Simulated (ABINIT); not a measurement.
# BAs (F-43m): G0W0 in ABINIT against the wavefunction cutoff in GW, part 2 of 2

How does the gap of BAs (F-43m) converge in the wavefunction cutoff in GW?

ABINIT 10.8.3; PBE and many-body steps on it, plane waves. Known limits of the many-body steps: not at the basis limit; exchange with frozen shells missing; no spin-orbit coupling.

So far. Step 2 (Screening, 6×6×6 mesh, 70 bands, screening to 195.9 eV): Local fields lower ε∞ by 9 %. Step 5 (19 Ha): The gap on the mesh goes from 1.29 eV to 2.13 eV, a correction of +0.84 eV.

### Step 6. Screening, 6×6×6 mesh, 70 bands, screening to 195.9 eV

This step: RPA screening on PBE, plane waves, norm-conserving pseudopotentials.

run.abi

```
acell 3*1.0 Angstrom
rprim 
  -0.000000000000 2.388500000000 2.388500000000
  2.388500000000 -0.000000000000 2.388500000000
  2.388500000000 2.388500000000 -0.000000000000
ntypat 2
znucl 5 33
natom 2
typat 1 2
xred 
  0.000000000000 0.000000000000 0.000000000000
  0.250000000000 0.250000000000 0.250000000000
pp_dirpath "pseudos"
pseudos "B.upf, As.upf"
ecut 38
ngkpt 6 6 6
nshiftk 1
shiftk 0 0 0
kptopt 1
chksymbreak 0
istwfk *1
occopt 1
irdwfk 1
optdriver 3
nband 70
ecuteps 7.2
inclvkb 2
awtr 1
symchi 1
ecutwfn 28.5
indata_prefix "in"
outdata_prefix "out"
tmpdata_prefix "tmp"
```

On the command line:

```bash
$ OMP_NUM_THREADS=1 mpirun -n 4 abinit run.abi > log
```

The log of the run:

```text
.Version 10.8.3 of ABINIT. v10.8.2 released Aug 2026.

 Symmetries : space group F-4 3 m (#216); Bravais cF (face-center cubic)
[... echo of the input left out ...]
== DATASET  1 ==================================================================
-   mpi_nproc: 4, omp_nthreads: 1 (-1 if OMP is not activated)

--- !DatasetInfo
iteration_state: {dtset: 1, }
dimensions: {natom: 2, nkpt: 16, mband: 70, nsppol: 1, nspinor: 1, nspden: 1, mpw: 1363, }
cutoff_energies: {ecut:  28.5, pawecutdg:  -1.0, }
[...]
--------------------------------------------------------------------------------
[... chi0 elements left out ...]
 For q-point:  0.000010 0.000020 0.000030
  dielectric constant =  10.4882
  dielectric constant without local fields =  11.4971

  Average fulfillment of the sum rule on Im[epsilon] for q-point    1 :     59.66  [%]
[... wings left out ...]
  q-point number  2        q = ( 0.166667, 0.000000, 0.000000) [r.l.u.]
--------------------------------------------------------------------------------
[... chi0 elements left out ...]
  Average fulfillment of the sum rule on Im[epsilon] for q-point    2 :     77.40  [%]

 [... 14 further q-points ...]
```

Wall time 62 s (4 MPI ranks of Arm Neoverse V1, shared host); peak memory 0.66 GiB.

Numbers from this step:

```
ε∞ with local fields, on this mesh, along the program's q direction : 10.49
the same without local fields                                       : 11.50
plasma frequency                                                    : 30.17 eV
plane waves in the screening matrix                                 : 169
```

### Step 7. 28.5 Ha

This step: G0W0 on PBE, plane waves, norm-conserving pseudopotentials.

Changes to run.abi since step 6:

```diff
@@ -23,8 +23,17 @@
 irdwfk 1
-optdriver 3
+optdriver 4
 nband 70
+gwcalctyp 0
+ecutsigx 28.5
+symsigma 1
+nkptgw 2
+kptgw 
+  0.0000000000 0.0000000000 0.0000000000
+  0.3333333333 0.3333333333 0.0000000000
+bdgw 
+  7 12
+  8 11
 ecuteps 7.2
-inclvkb 2
-awtr 1
-symchi 1
+irdscr 1
+ppmodel 1
 ecutwfn 28.5
```

The log of the run:

```text
.Version 10.8.3 of ABINIT. v10.8.2 released Aug 2026.

 Symmetries : space group F-4 3 m (#216); Bravais cF (face-center cubic)
[... echo of the input left out ...]
== DATASET  1 ==================================================================
-   mpi_nproc: 4, omp_nthreads: 1 (-1 if OMP is not activated)

--- !DatasetInfo
iteration_state: {dtset: 1, }
dimensions: {natom: 2, nkpt: 16, mband: 70, nsppol: 1, nspinor: 1, nspden: 1, mpw: 1363, }
cutoff_energies: {ecut:  28.5, pawecutdg:  -1.0, }
[...]
Band     E0 <VxcDFT>   SigX SigC(E0)      Z dSigC/dE  Sig(E)    E-E0       E
[...]
10   7.859 -11.350  -7.276  -3.883   0.815  -0.227 -11.194   0.156   8.015
       11   9.721 -10.884  -6.124  -4.500   0.814  -0.228 -10.672   0.212   9.933

== END DATASET(S) ==============================================================
================================================================================

 -outvars: echo values of variables after computation  --------
           etotal      0.0000000000E+00
            nband          70
             nkpt          16
          spgroup         216
 [... the other variables as echoed above ...]

 Calculation completed.
```

Wall time 10 s (4 MPI ranks); peak memory 0.66 GiB.

This step gave:

```yaml
g0w0_gap_on_the_points_computed: 2.141 eV
starting_gap_on_the_mesh: 1.294 eV
k_of_the_valence_top: 0, 0, 0
k_of_the_conduction_bottom: 0.3333, 0.3333, 0
least_direct_g0w0_gap_on_the_computed_points: 4.084 eV
```

Against the run before, the gap moves by +0.006 eV.

### Step 8. Screening, 6×6×6 mesh, 70 bands, screening to 195.9 eV

This step: RPA screening on PBE, plane waves, norm-conserving pseudopotentials.

Changes to run.abi since step 7:

```diff
@@ -23,18 +23,8 @@
 irdwfk 1
-optdriver 4
+optdriver 3
 nband 70
-gwcalctyp 0
-ecutsigx 28.5
-symsigma 1
-nkptgw 2
-kptgw 
-  0.0000000000 0.0000000000 0.0000000000
-  0.3333333333 0.3333333333 0.0000000000
-bdgw 
-  7 12
-  8 11
 ecuteps 7.2
-irdscr 1
-ppmodel 1
-ecutwfn 28.5
+inclvkb 2
+awtr 1
+symchi 1
 indata_prefix "in"
```

The log of the run:

```text
.Version 10.8.3 of ABINIT. v10.8.2 released Aug 2026.

 Symmetries : space group F-4 3 m (#216); Bravais cF (face-center cubic)
[... echo of the input left out ...]
== DATASET  1 ==================================================================
-   mpi_nproc: 4, omp_nthreads: 1 (-1 if OMP is not activated)

--- !DatasetInfo
iteration_state: {dtset: 1, }
dimensions: {natom: 2, nkpt: 16, mband: 70, nsppol: 1, nspinor: 1, nspden: 1, mpw: 2085, }
cutoff_energies: {ecut:  38.0, pawecutdg:  -1.0, }
[...]
--------------------------------------------------------------------------------
[... chi0 elements left out ...]
 For q-point:  0.000010 0.000020 0.000030
  dielectric constant =  10.4619
  dielectric constant without local fields =  11.4668

  Average fulfillment of the sum rule on Im[epsilon] for q-point    1 :     59.75  [%]
[... wings left out ...]
  q-point number  2        q = ( 0.166667, 0.000000, 0.000000) [r.l.u.]
--------------------------------------------------------------------------------
[... chi0 elements left out ...]
  Average fulfillment of the sum rule on Im[epsilon] for q-point    2 :     77.44  [%]

 [... 14 further q-points ...]
```

It took 52 s on 4 MPI ranks; peak memory 0.74 GiB.

This step gave:

- ε∞ with local fields, on this mesh, along the program's q direction: 10.46
- the same without local fields: 11.47
- plasma frequency: 30.18 eV
- plane waves in the screening matrix: 169

### Step 9. 38 Ha

This step: G0W0 on PBE, plane waves, norm-conserving pseudopotentials.

Changes to run.abi since step 8:

```diff
@@ -23,8 +23,17 @@
 irdwfk 1
-optdriver 3
+optdriver 4
 nband 70
+gwcalctyp 0
+ecutsigx 38
+symsigma 1
+nkptgw 2
+kptgw 
+  0.0000000000 0.0000000000 0.0000000000
+  0.3333333333 0.3333333333 0.0000000000
+bdgw 
+  7 12
+  8 11
 ecuteps 7.2
-inclvkb 2
-awtr 1
-symchi 1
+irdscr 1
+ppmodel 1
 indata_prefix "in"
```

The log of the run:

```text
.Version 10.8.3 of ABINIT. v10.8.2 released Aug 2026.

 Symmetries : space group F-4 3 m (#216); Bravais cF (face-center cubic)
[... echo of the input left out ...]
== DATASET  1 ==================================================================
-   mpi_nproc: 4, omp_nthreads: 1 (-1 if OMP is not activated)

--- !DatasetInfo
iteration_state: {dtset: 1, }
dimensions: {natom: 2, nkpt: 16, mband: 70, nsppol: 1, nspinor: 1, nspden: 1, mpw: 2085, }
cutoff_energies: {ecut:  38.0, pawecutdg:  -1.0, }
[...]
Band     E0 <VxcDFT>   SigX SigC(E0)      Z dSigC/dE  Sig(E)    E-E0       E
[...]
10   7.859 -11.353  -7.290  -3.883   0.815  -0.227 -11.206   0.147   8.005
       11   9.721 -10.888  -6.139  -4.500   0.814  -0.228 -10.685   0.203   9.924

== END DATASET(S) ==============================================================
================================================================================

 -outvars: echo values of variables after computation  --------
           etotal      0.0000000000E+00
            nband          70
             nkpt          16
          spgroup         216
 [... the other variables as echoed above ...]

 Calculation completed.
```

Elapsed: 10 s, on 4 MPI ranks; peak memory 0.73 GiB.

Numbers from this step:

| Property | Result |
| --- | --- |
| G0W0 gap on the points computed | 2.139 eV |
| starting gap on the mesh | 1.294 eV |
| k of the valence top | 0, 0, 0 |
| k of the conduction bottom | 0.3333, 0.3333, 0 |
| least direct G0W0 gap on the computed points | 4.085 eV |

Against the run before, the gap moves by −0.002 eV.

### Step 10. The runs together

Times are wall times on 4 MPI ranks of Arm Neoverse V1, shared host, good to a factor of about two. A run's time includes the screening step that it read.

```tsv
run	mesh	bands	screening cutoff (eV)	DFT gap (eV)	gap on the mesh (eV)	direct (eV)	ε∞ used	time
11.4 Ha	6×6×6	70	195.9	1.294	2.064	4.075	10.56	48 s
19 Ha	6×6×6	70	195.9	1.294	2.135	4.083	10.67	43 s
28.5 Ha	6×6×6	70	195.9	1.294	2.141	4.084	10.49	73 s
38 Ha	6×6×6	70	195.9	1.294	2.139	4.085	10.46	63 s
```

### Step 11. Outcome

```
11.4 Ha      : 2.064 eV
19 Ha        : 2.135 eV
28.5 Ha      : 2.141 eV
38 Ha        : 2.139 eV
known limits : not at the basis limit; exchange with frozen shells missing; no spin-orbit coupling
```

In words: The setting moved: wavefunction cutoff in GW. From 11.4 Ha to 38 Ha the gap moves by +0.08 eV. It holds to 0.03 eV from 19 Ha on. Bands and screening cutoff are coupled, so a series along one setting does not show full convergence. The exchange cutoff follows the wavefunction cutoff here. Bands and cutoff are finite, so the gap is not at the basis limit. The miss can reach some tenths of an eV and take either sign; the mesh is an error of its own. In the G0W0 runs levels were corrected at 2 k points alone, so a gap called «on the mesh» is the least over those, and an edge elsewhere would be missed. The norm-conserving file of at least one element keeps a d shell over frozen s and p shells of the same row. Exchange with those shells is missing from the self-energy, an error of 0.3 to 0.9 eV in cases checked, whose sign depends on which edge lies on those atoms. The many-body steps are scalar-relativistic: spin-orbit coupling is not in them.

[Paths, hosts, dates, memory and timing lines, banners, echoed tables and standing remarks are left out of the program output.]

[Logs are printed without paths, hosts, clocks, repeated set-up lines and the standing remarks that a program may print on its own settings, such as how far it seeks lower states.]

[Runs of the session that timed out or met a known fault of the program may be left out.]

[Hosts, paths, dates, database ids (printed as entryN), source tags and the programs' standing remarks are cut or masked in the printed files.]

[G0W0 gaps are taken among the corrected bands and points alone; a level outside them can change the order at an edge.]

[Where the unnamed code stands beside ABINIT at settings called matched, ABINIT's density can come from a denser mesh and the files from another edition; pairs whose starting gaps differed by over 0.03 eV were left out, so agreement reads better than it is.]
